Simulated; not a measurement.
# The substitutional impurity Pt_Zn in ZnO (P6_3mc) at charge 0

How does the lattice of ZnO (P6_3mc) respond to Pt_Zn at charge 0, and which states lie at the filling edge? The model is a cell of 72 host atoms with 1 Zn taken out and 1 Pt put in.

Main program and level: unnamed code; plane-wave PAW DFT, r2SCAN; relaxation and single points of a defect supercell.

## Step 1: The starting structure

The cell holds 72 atoms: 35 Zn, 36 O and 1 Pt. Cell: a = 9.705 Å, b = 9.705 Å, c = 10.424 Å, α = 90.0°, β = 90.0°, γ = 120.0°. It derives from ZnO (space group P6_3mc). Nearest the centre at fractional (0.444, 0.556, 0.500): Pt38 at 0.00 Å, O11 at 1.97 Å, O43 at 1.97 Å, O35 at 1.97 Å, O40 at 1.98 Å, Zn9 at 3.21 Å, Zn41 at 3.21 Å, Zn13 at 3.21 Å.

Screening for the image-charge correction: ε∞ = (5.30, 5.30, 5.34), ε0 = (10.07, 10.07, 10.93), from a response run on this crystal (DFPT, PBEsol) at that run's own cell.

The cell's shortest repeat is 9.7 Å.

The run is spin-polarised, with the moment locked to 2 μB.

## Step 2: Relaxing the atoms, r2SCAN

Each atom starts 0.05 Å or so off its site in a random direction: a symmetric start keeps its symmetry, and would miss off-centre moves and Jahn–Teller distortions. Forces are taken at one point at (¼, ¼, ¼). The moment is locked at 2 μB to get this spin state; other moments, where tried, are runs of their own.

Contents of q0_M2.relax/input.yaml:

```yaml
crystal:
  lattice:
    - [9.70468648, 0.0, 0.0]
    - [-4.85234324, 8.40450503, 0.0]
    - [0.0, 0.0, 10.424417]
  atoms:
    - { symbol: Zn, position: [0.22222222, 0.11111111, 0.25020876] }
    - { symbol: Zn, position: [0.11111111, 0.22222222, 0.00020876] }
    - { symbol: O, position: [0.22222222, 0.11111111, 0.43994624] }
    - { symbol: O, position: [0.11111111, 0.22222222, 0.18994624] }
    - { symbol: Zn, position: [0.22222222, 0.11111111, 0.75020876] }
    - { symbol: Zn, position: [0.11111111, 0.22222222, 0.50020876] }
    - { symbol: O, position: [0.22222222, 0.11111111, 0.93994624] }
    - { symbol: O, position: [0.11111111, 0.22222222, 0.68994624] }
    - { symbol: Zn, position: [0.22222222, 0.44444444, 0.25020876] }
    - { symbol: Zn, position: [0.11111111, 0.55555556, 0.00020876] }
    - { symbol: O, position: [0.22222222, 0.44444444, 0.43994624] }
    - { symbol: O, position: [0.11111111, 0.55555556, 0.18994624] }
    - { symbol: Zn, position: [0.22222222, 0.44444444, 0.75020876] }
    - { symbol: Zn, position: [0.11111111, 0.55555556, 0.50020876] }
    - { symbol: O, position: [0.22222222, 0.44444444, 0.93994624] }
    - { symbol: O, position: [0.11111111, 0.55555556, 0.68994624] }
    - { symbol: Zn, position: [0.22222222, 0.77777778, 0.25020876] }
    - { symbol: Zn, position: [0.11111111, 0.88888889, 0.00020876] }
    - { symbol: O, position: [0.22222222, 0.77777778, 0.43994624] }
    - { symbol: O, position: [0.11111111, 0.88888889, 0.18994624] }
    - { symbol: Zn, position: [0.22222222, 0.77777778, 0.75020876] }
    - { symbol: Zn, position: [0.11111111, 0.88888889, 0.50020876] }
    - { symbol: O, position: [0.22222222, 0.77777778, 0.93994624] }
    - { symbol: O, position: [0.11111111, 0.88888889, 0.68994624] }
    - { symbol: Zn, position: [0.55555556, 0.11111111, 0.25020876] }
    - { symbol: Zn, position: [0.44444444, 0.22222222, 0.00020876] }
    - { symbol: O, position: [0.55555556, 0.11111111, 0.43994624] }
    - { symbol: O, position: [0.44444444, 0.22222222, 0.18994624] }
    - { symbol: Zn, position: [0.55555556, 0.11111111, 0.75020876] }
    - { symbol: Zn, position: [0.44444444, 0.22222222, 0.50020876] }
    - { symbol: O, position: [0.55555556, 0.11111111, 0.93994624] }
    - { symbol: O, position: [0.44444444, 0.22222222, 0.68994624] }
    - { symbol: Zn, position: [0.55555556, 0.44444444, 0.25020876] }
    - { symbol: Zn, position: [0.44444444, 0.55555556, 0.00020876] }
    - { symbol: O, position: [0.55555556, 0.44444444, 0.43994624] }
    - { symbol: O, position: [0.44444444, 0.55555556, 0.18994624] }
    - { symbol: Zn, position: [0.55555556, 0.44444444, 0.75020876] }
    - { symbol: Pt, position: [0.44444444, 0.55555556, 0.50020876] }
    - { symbol: O, position: [0.55555556, 0.44444444, 0.93994624] }
    - { symbol: O, position: [0.44444444, 0.55555556, 0.68994624] }
    - { symbol: Zn, position: [0.55555556, 0.77777778, 0.25020876] }
    - { symbol: Zn, position: [0.44444444, 0.88888889, 0.00020876] }
    - { symbol: O, position: [0.55555556, 0.77777778, 0.43994624] }
    - { symbol: O, position: [0.44444444, 0.88888889, 0.18994624] }
    - { symbol: Zn, position: [0.55555556, 0.77777778, 0.75020876] }
    - { symbol: Zn, position: [0.44444444, 0.88888889, 0.50020876] }
    - { symbol: O, position: [0.55555556, 0.77777778, 0.93994624] }
    - { symbol: O, position: [0.44444444, 0.88888889, 0.68994624] }
    - { symbol: Zn, position: [0.88888889, 0.11111111, 0.25020876] }
    - { symbol: Zn, position: [0.77777778, 0.22222222, 0.00020876] }
    - { symbol: O, position: [0.88888889, 0.11111111, 0.43994624] }
    - { symbol: O, position: [0.77777778, 0.22222222, 0.18994624] }
    - { symbol: Zn, position: [0.88888889, 0.11111111, 0.75020876] }
    - { symbol: Zn, position: [0.77777778, 0.22222222, 0.50020876] }
    - { symbol: O, position: [0.88888889, 0.11111111, 0.93994624] }
    - { symbol: O, position: [0.77777778, 0.22222222, 0.68994624] }
    - { symbol: Zn, position: [0.88888889, 0.44444444, 0.25020876] }
    - { symbol: Zn, position: [0.77777778, 0.55555556, 0.00020876] }
    - { symbol: O, position: [0.88888889, 0.44444444, 0.43994624] }
    - { symbol: O, position: [0.77777778, 0.55555556, 0.18994624] }
    - { symbol: Zn, position: [0.88888889, 0.44444444, 0.75020876] }
    - { symbol: Zn, position: [0.77777778, 0.55555556, 0.50020876] }
    - { symbol: O, position: [0.88888889, 0.44444444, 0.93994624] }
    - { symbol: O, position: [0.77777778, 0.55555556, 0.68994624] }
    - { symbol: Zn, position: [0.88888889, 0.77777778, 0.25020876] }
    - { symbol: Zn, position: [0.77777778, 0.88888889, 0.00020876] }
    - { symbol: O, position: [0.88888889, 0.77777778, 0.43994624] }
    - { symbol: O, position: [0.77777778, 0.88888889, 0.18994624] }
    - { symbol: Zn, position: [0.88888889, 0.77777778, 0.75020876] }
    - { symbol: Zn, position: [0.77777778, 0.88888889, 0.50020876] }
    - { symbol: O, position: [0.88888889, 0.77777778, 0.93994624] }
    - { symbol: O, position: [0.77777778, 0.88888889, 0.68994624] }
  host:
    repeats: [3, 3, 2]
    atoms:
      - { symbol: Zn, position: [0.66666667, 0.33333333, 0.50041752] }
      - { symbol: Zn, position: [0.33333333, 0.66666667, 0.00041752] }
      - { symbol: O, position: [0.66666667, 0.33333333, 0.87989248] }
      - { symbol: O, position: [0.33333333, 0.66666667, 0.37989248] }
basis:
  ecutwfc: 500
  xc_grid: 2
hamiltonian:
  xc: r2scan
  pseudopotentials: { kind: paw, paw: { folder: soft_1 } }
kpoints:
  mp_grid: { grid: [1, 1, 1], shift: [0.25, 0.25, 0.25] }
magnetization:
  spin_polarized: true
  initial_magnetization: 2
  spin_locking: { lock_magnetization: hard }
scf:
  occupations: { method: fixed }
  max_iter: 80
output:
  forces: true
  charged_corrections:
    epsilon: [5.3, 5.3, 5.34]
    static_epsilon: [10.07, 10.07, 10.93]
    defect_position: [0.444444, 0.555556, 0.500209]
relax:
  f_tol: 0.02
  max_steps: 80
  random_displacement: { amplitude: 0.05, seed: 2292 }
checkpoint:
  write: "../q0_M2.relax.run"
  compress: false
  write_wavefunctions: true
  write_every: 100000
```

Launch:

```console
$ dft run input.yaml --threads 4 --pin off --max-ram 15073MiB --backend cpu --events-out ev --progress --plain --runs-dir out
```

Numbers of over 12 decimals in the logs are rounded to 6 here.

The program printed:

```text
[... repeated set-up lines and file paths are left out, and long positions are rounded to six places ...]
Warning: This run holds its total moment fixed (magnetization.spin_locking.lock_magnetization: hard) and mixes its density by anderson or broyden (scf.mixing.algorithm, typed or taken by auto). [...]
Engine: dft, aarch64-unknown-linux-gnu
Pseudopotentials: kind: paw
Pseudopotential: Zn, paw, valence charge 12, recommended cutoff 500 eV (meta_gga), soft_1/Zn.paw
Pseudopotential: O, paw, valence charge 6, recommended cutoff 500 eV (meta_gga), soft_1/O.paw
Pseudopotential: Pt, paw, valence charge 18, recommended cutoff 500 eV (meta_gga), soft_1/Pt.paw
Functional definition: r2SCAN
  parameter k0 = 0.174
  parameter k1 = 0.065
  parameter a1 = 4.9479
  exchange = r2scan_x(k0 = k0, k1 = k1, a1 = a1)
  correlation = r2scan_c
Crystal: 72 atoms, lattice volume = 850.248 Å³
Basis set: ecut = 500 eV, 21561 PW (Γ), exchange–correlation on 144×144×160 points (8 copies of the dense FFT grid, shifted against one another)
Bands: 400, of which v1, the nominal top of the filled ones, is band 327 counted from 1 (326 counted from 0)
Symmetry: 1 space group operations
k-points: 1
Non-local potential: Zn, projectors of the file, l = 0: 2, l = 1: 2, l = 2: 3, l = 3: 1
Non-local potential: O, projectors of the file, l = 0: 2, l = 1: 2, l = 2: 1
Non-local potential: Pt, projectors of the file, l = 0: 3, l = 1: 2, l = 2: 2, l = 3: 1
PAW form: soft (Blöchl's): semilocal exchange-correlation on the pseudo side does not see the compensation charge
PAW frozen core: Zn, regenerated for the run's functional (the file was generated under x = pbe(κ = 0.804, μ = 0.219515), c = pbe(β = 0.066725))
PAW frozen core: O, regenerated for the run's functional (the file was generated under x = pbe(κ = 0.804, μ = 0.219515), c = pbe(β = 0.066725))
PAW frozen core: Pt, regenerated for the run's functional (the file was generated under x = pbe(κ = 0.804, μ = 0.219515), c = pbe(β = 0.066725))
PAW one-centre angular grid: Zn, 590 points (default); XC on 160 Gauss nodes
PAW one-centre angular grid: O, 302 points (default); XC on 160 Gauss nodes
PAW one-centre angular grid: Pt, 590 points (default); XC on 160 Gauss nodes
Initial density: superposition of atomic densities (chi_scale 0.1, normalization cell, long waves kept (reshape's long-wave potential 0.49 eV rms))
Starting moments: Σ|m| = 2 μB on 72 of 72 sites
Initial wavefunctions: pseudopotential atomic-orbital guess
Functional: x = r2scan, c = r2scan; τ floored in thin density (d = 2e-4 eV/Å³)
SCF iter   1: F=—  HF=-149457.456281 eV  |F-HF|=—  |Δ(HF+E_count)|=         —  Δρ=8.21e-2 (↑7.78e-2 ↓8.21e-2)  dr2=4.31e2  dr2_τ=3.35e0  dr2_m=6.01e-2  M=2.000 μB ∫|m|=2.003 μB  β_m=1.20  ethr=3.10e-3  ⟨swp⟩=5.0  Hψ=3576  notcnv=0  defer=138
preconditioner: auto → Resta (q_TF=auto, 2.612 Å⁻¹)  ε∞=5.7  [insulator: Δε(μ)=0.203 eV  Ē_g=14.903 eV  n_scr=242 (ndim 8)  ℏωp=32.4 eV  f_vac=0.000  ε∞_Penn≈5.7]
spin=Collinear: Resta preconditioning applied to the charge; magnetization (m = ρ↑ − ρ↓) channel mixes plain (no charge-response kernel on spin).
SCF iter   2: F=—  HF=-149429.022852 eV  |F-HF|=—  |Δ(HF+E_count)|=    2.84e1  Δρ=4.17e-2 (↑4.17e-2 ↓3.74e-2)  dr2=4.58e1  dr2_τ=5.00e0  dr2_m=3.98e-1  M=2.000 μB ∫|m|=2.107 μB  β_m=1.20  ethr=3.10e-3  ⟨swp⟩=3.5  Hψ=2116  notcnv=0  defer=142  κ⁻¹=1.0e0(r=1)
SCF iter   3: F=—  HF=-149424.942600 eV  |F-HF|=—  |Δ(HF+E_count)|=    4.08e0  Δρ=2.62e-2 (↑2.62e-2 ↓2.47e-2)  dr2=1.73e1  dr2_τ=1.32e-1  dr2_m=1.56e-1  M=2.000 μB ∫|m|=2.239 μB  β_m=1.20  ethr=3.10e-3  ⟨swp⟩=2.5  Hψ=1535  notcnv=0  defer=141  κ⁻¹=1.2e-2(r=2)
SCF iter   4: F=—  HF=-149422.608515 eV  |F-HF|=—  |Δ(HF+E_count)|=    2.33e0  Δρ=1.12e-2 (↑1.12e-2 ↓1.09e-2)  dr2=3.23e0  dr2_τ=2.53e-2  dr2_m=4.75e-2  M=2.000 μB ∫|m|=2.240 μB  β_m=1.20  ethr=2.64e-3  ⟨swp⟩=2.5  Hψ=1537  notcnv=0  defer=140  κ⁻¹=3.6e-3(r=3)
SCF iter   5: F=—  HF=-149422.628743 eV  |F-HF|=—  |Δ(HF+E_count)|=   2.02e-2  Δρ=6.00e-3 (↑5.64e-3 ↓6.00e-3)  dr2=1.15e0  dr2_τ=1.28e-2  dr2_m=1.52e-2  M=2.000 μB ∫|m|=2.438 μB  β_m=1.20  ethr=4.94e-4  ⟨swp⟩=2.0  Hψ=1533  notcnv=0  defer=141  κ⁻¹=9.3e-4(r=4)
SCF iter   6: F=—  HF=-149422.763054 eV  |F-HF|=—  |Δ(HF+E_count)|=   1.34e-1  Δρ=3.98e-3 (↑3.98e-3 ↓3.65e-3)  dr2=3.79e-1  dr2_τ=4.14e-3  dr2_m=5.85e-3  M=2.000 μB ∫|m|=2.517 μB  β_m=1.20  ethr=1.76e-4  ⟨swp⟩=2.5  Hψ=1328  notcnv=0  defer=142  κ⁻¹=2.2e-4(r=5)
SCF iter   7: F=—  HF=-149422.943155 eV  |F-HF|=—  |Δ(HF+E_count)|=   1.80e-1  Δρ=3.65e-3 (↑2.41e-3 ↓3.65e-3)  dr2=2.27e-1  dr2_τ=4.20e-3  dr2_m=1.48e-2  M=2.000 μB ∫|m|=2.249 μB  β_m=1.20  ethr=5.79e-5  ⟨swp⟩=2.5  Hψ=1535  notcnv=0  defer=142  κ⁻¹=4.8e-5(r=6)
SCF iter   8: F=—  HF=-149422.985621 eV  |F-HF|=—  |Δ(HF+E_count)|=   4.25e-2  Δρ=2.17e-3 (↑2.17e-3 ↓1.72e-3)  dr2=1.16e-1  dr2_τ=1.54e-3  dr2_m=2.69e-3  M=2.000 μB ∫|m|=2.194 μB  β_m=1.20  ethr=3.47e-5  ⟨swp⟩=3.0  Hψ=1329  notcnv=0  defer=142  κ⁻¹=3.5e-5(r=7)
SCF iter   9: F=—  HF=-149422.990500 eV  |F-HF|=—  |Δ(HF+E_count)|=   4.88e-3  Δρ=1.29e-3 (↑1.29e-3 ↓8.56e-4)  dr2=4.48e-2  dr2_τ=6.45e-4  dr2_m=9.67e-4  M=2.000 μB ∫|m|=2.204 μB  β_m=1.20  ethr=1.77e-5  ⟨swp⟩=2.0  Hψ=1210  notcnv=0  defer=142  κ⁻¹=1.1e-5(r=8)
[...]
relax step  10: F+E_penalty+E_count = -149425.31845467 eV  Δ(F+E_penalty+E_count) = -3.323e-2 eV  max|allowed force component| = 1.337e-1 eV/Å  Δτ_max = 0.0537 Å  (8 SCF iters, dr2 threshold 1.98e-5 eV, accepted)
relax step  11: F+E_penalty+E_count = -149425.32185997 eV  Δ(F+E_penalty+E_count) = -3.405e-3 eV  max|allowed force component| = 5.094e-2 eV/Å  Δτ_max = 0.0123 Å  (7 SCF iters, dr2 threshold 2.80e-6 eV, accepted)
relax step  12: F+E_penalty+E_count = -149425.32161445 eV  Δ(F+E_penalty+E_count) = +2.455e-4 eV  max|allowed force component| = 4.369e-2 eV/Å  Δτ_max = 0.0383 Å  (11 SCF iters, rejected (line search))
[...]
relax step  13: F+E_penalty+E_count = -149425.32245749 eV  Δ(F+E_penalty+E_count) = -5.975e-4 eV  max|allowed force component| = 6.994e-3 eV/Å  Δτ_max = 0.0117 Å  (10 SCF iters, accepted)
NSCF: frozen V_eff on 1 k-points
the band table was solved once a step of the walk had ended and its energy, with any forces and stress, was formed, with the checks that follow a solve (3057 applications of the Hamiltonian). They found nothing against the state; [...]
iter 1 solved again at ethr=9.63e-12 eV; its pass at ethr=3.10e-3 eV (dr2=6.30e-8 eV) is discarded
SCF iter   1: F=—  HF=-149425.322457 eV  |F-HF|=—  |Δ(HF+E_count)|=         —  Δρ=1.69e-6 (↑1.69e-6 ↓1.58e-6)  dr2=6.30e-8  dr2_τ=9.59e-10  dr2_m=5.50e-10  M=2.000 μB ∫|m|=2.179 μB  β_m=1.20  ethr=9.63e-12  ⟨swp⟩=1.0  Hψ=2218  notcnv=0
SCF iter   2: F=-149425.322458 eV  HF=-149425.322457 eV  |F-HF|=1.51e-8  |Δ(HF+E_count)|=   1.73e-8  Δρ=1.21e-6 (↑1.21e-6 ↓1.17e-6)  dr2=3.73e-8  dr2_τ=4.76e-10  dr2_m=7.73e-11  M=2.000 μB ∫|m|=2.179 μB  ethr=9.63e-12  ⟨swp⟩=3.0  Hψ=2116  notcnv=0
SCF 14 converged in 2 iterations: F = -149425.322458 eV  dr2 = 3.73e-8
NSCF: frozen V_eff on 1 k-points
the band table was solved once a step of the walk had ended and its energy, with any forces and stress, was formed, with the checks that follow a solve (2248 applications of the Hamiltonian). They found nothing against the state; [...]
SCF converged after 2 iterations
Stability not checked: this state was not tested for a lower state beside it, because the mixer in use, unlike msr1, does not test its closes by its own steps (another_mixer; see scf.mixing.algorithm and scf.lower_state_search)
Magnetization: 2.0000 μB (328.0000 up, 326.0000 down)
Absolute magnetization: 2.1859 μB (∫|ρ↑−ρ↓|, with the PAW one-centre terms)
Spin contamination: 0.0072 ħ² per cell (⟨S²⟩ above its minimum at these occupations)
Per-site moments (μB) at R_I (Å): [(0.00017562, 0.810756), (0.000194864, 0.808026), (0.00679325, 0.809013), [... 69 left out ...]
Free energy (F): -149425.322458 eV
Harris-Foulkes:  -149425.322457 eV  (|F-HF|=1.51e-8)
Internal energy: -149425.322458 eV  (E = F + TS)
E sigma→0 (E₀):  -149425.322458 eV
Fermi energy:    7.814895 (↑ 7.730999, ↓ 7.814895) eV
--- Per-component energies (eV) ---
  E_band       = 560.322415
  E_kinetic    = 11792.232564
  E_local      = -80036.295861  (includes V_loc(G=0)·N_el)
  E_nonlocal   = 31189.380522
  E_hartree    = 30181.295154
  E_xc         = -5195.044172
  E_vxc        = -5733.815591  (∫ρ·V_xc dr)
  E_paw        = -82595.847939  (= ΣΔE_a)
  E_vpaw       = -17354.021313  (= ΣTr[D̂ρ^β])
  E_aug_tail   = 0.012259  (compensation charges beyond the density's cutoff)
  E_vtau       = 340.240185  (kinetic-family band-sum trace: ∫τ·v_τ [+ j·A + Jᵃ·Aᵃ] dr)
  E_ewald      = -54753.281896
  E_core_change = -7.773088  (= ΣΔE_core)
  E_smearing   = -0.000000  (= −TS)
  E_closure    = -0.000000  (closes the sum)
  Σ components = -149425.322458   (vs F -149425.322458, Δ=0.00e0)
--- Forces (eV/Å), atoms counted from 1 ---
  atom   1  Zn    -0.00127907    -0.00027901     0.00080669
  atom   2  Zn    -0.00050784     0.00050013    -0.00173837
  [... 6 atoms left out ...]
  atom   9  Zn    -0.00019009    -0.00077690     0.00019984
  [... 1 atom left out ...]
  atom  11  O      0.00241233     0.00136572     0.00093302
  [... 1 atom left out ...]
  atom  13  Zn    -0.00107257    -0.00065189    -0.00050595
  [... 19 atoms left out ...]
  atom  33  Zn    -0.00124862     0.00013253    -0.00525156
  [... 1 atom left out ...]
  atom  35  O      0.00443219    -0.00277400    -0.00041601
  [... 2 atoms left out ...]
  atom  38  Pt    -0.00699949     0.00410096     0.00201171
  [... 1 atom left out ...]
  atom  40  O      0.00215797    -0.00268000    -0.00572212
  atom  41  Zn    -0.00022081     0.00065118     0.00132636
  [... 1 atom left out ...]
  atom  43  O     -0.00071273    -0.00353020     0.00277930
  [... 1 atom left out ...]
  atom  45  Zn    -0.00089754     0.00014630    -0.00212220
  [... 27 atoms left out ...]
  max |Σ_I F_I| component: 1.80e-3 eV/Å
--- Band table (eV) ---
  k-point 0 ↑: bands = ["-92.4347", "-46.2076", "-46.0910", "-45.9843", [... 392 left out ...] "17.9856", "18.0430", "18.0676", "18.1208"]
  k-point 0 ↓: bands = ["-91.6371", "-45.2312", "-45.0464", "-45.0300", [... 392 left out ...] "17.9989", "18.0476", "18.0782", "18.1409"]
--- Relaxed structure (13 steps of the walk, 12 accepted, 0 SCFs on fresh bases) ---
  F+E_penalty+E_count = -149425.32245749 eV   max|allowed force component| = 6.994e-3 eV/Å
  atoms:
    - { symbol: Zn, position: [0.223459, 0.110719, 0.249513] }
    - { symbol: Zn, position: [0.109447, 0.222493, 0.003295] }
    [... 6 atoms left out ...]
    - { symbol: Zn, position: [0.227952, 0.446201, 0.253308] }
    [... 1 atom left out ...]
    - { symbol: O, position: [0.227274, 0.445551, 0.442866] }
    [... 1 atom left out ...]
    - { symbol: Zn, position: [0.207061, 0.442435, 0.755069] }
    [... 19 atoms left out ...]
    - { symbol: Zn, position: [0.558371, 0.441983, 0.227794] }
    [... 1 atom left out ...]
    - { symbol: O, position: [0.573414, 0.426749, 0.412131] }
    [... 2 atoms left out ...]
    - { symbol: Pt, position: [0.472482, 0.528117, 0.521911] }
    [... 1 atom left out ...]
    - { symbol: O, position: [0.430849, 0.569798, 0.711880] }
    - { symbol: Zn, position: [0.554134, 0.772374, 0.253272] }
    [... 1 atom left out ...]
    - { symbol: O, position: [0.554769, 0.773154, 0.442842] }
    [... 1 atom left out ...]
    - { symbol: Zn, position: [0.558042, 0.793525, 0.755153] }
    [... 27 atoms left out ...]
```

The job ended after 19 min (4 threads of Arm Neoverse V1, shared host; peak memory 5.1 GiB).

Relaxation path:

```
step  energy less that of the first step (eV)  largest force component (eV/Å)
   1                                   0.0000                          3.4596
   2                                  -1.4811                          1.2186
   3                                  -1.9836                          0.8942
   4                                  -2.0130                          0.4412
   5                                  -2.0628                          0.1104
   6                                  -2.0722                          0.1222
   7                                  -2.1220                          0.6284
   8                                  -2.1448                          0.8119
   9                                  -2.2963                          0.3379
  10                                  -2.3295                          0.1337
  11                                  -2.3329                          0.0509
  12                                  -2.3327                          0.0437
  13                                  -2.3335                          0.0070
```

Relaxation step 12 was tried and not accepted.

The atoms that moved most (Å, from the sites as typed, ahead of the random displacement):

| atom | dx | dy | dz | length |
| --- | --- | --- | --- | --- |
| Pt38 | 0.405 | -0.232 | 0.225 | 0.518 |
| O35 | 0.259 | -0.150 | -0.291 | 0.417 |
| O40 | -0.201 | 0.118 | 0.228 | 0.326 |
| Zn33 | 0.039 | -0.022 | -0.235 | 0.239 |
| Zn45 | -0.053 | 0.131 | 0.051 | 0.150 |
| Zn13 | -0.138 | -0.019 | 0.050 | 0.148 |
| Zn37 | -0.085 | 0.049 | -0.009 | 0.099 |
| O60 | 0.059 | 0.019 | -0.069 | 0.093 |

The largest force component ends at 0.0070 eV/Å, within the tolerance of 0.02 eV/Å. The energy fell by 2.33 eV, counted from the randomly displaced start.

Neighbours of Pt38 at the end:

```
atom  distance (Å)
 O35         2.050
 O40         2.100
 O43         2.252
 O11         2.253
Zn37         2.706
Zn62         2.907
Zn30         2.910
Zn70         3.260
 Zn6         3.262
 O64         3.287
 O32         3.288
```

(Continued in part 2 of 2.)

[Logs are printed without paths, hosts, clocks, repeated set-up lines and the standing remarks that a program may print on its own settings, such as how far it seeks lower states.]

[Hosts, paths, dates, database ids (printed as entryN), source tags and the programs' standing remarks are cut or masked in the printed files.]

[A defect's name tells the site on which it was built; relaxed atoms can leave that site.]

[For some hosts the program warned that the k-mesh of the response run may be too coarse for force constants and the static dielectric constant; such warnings are not shown here.]
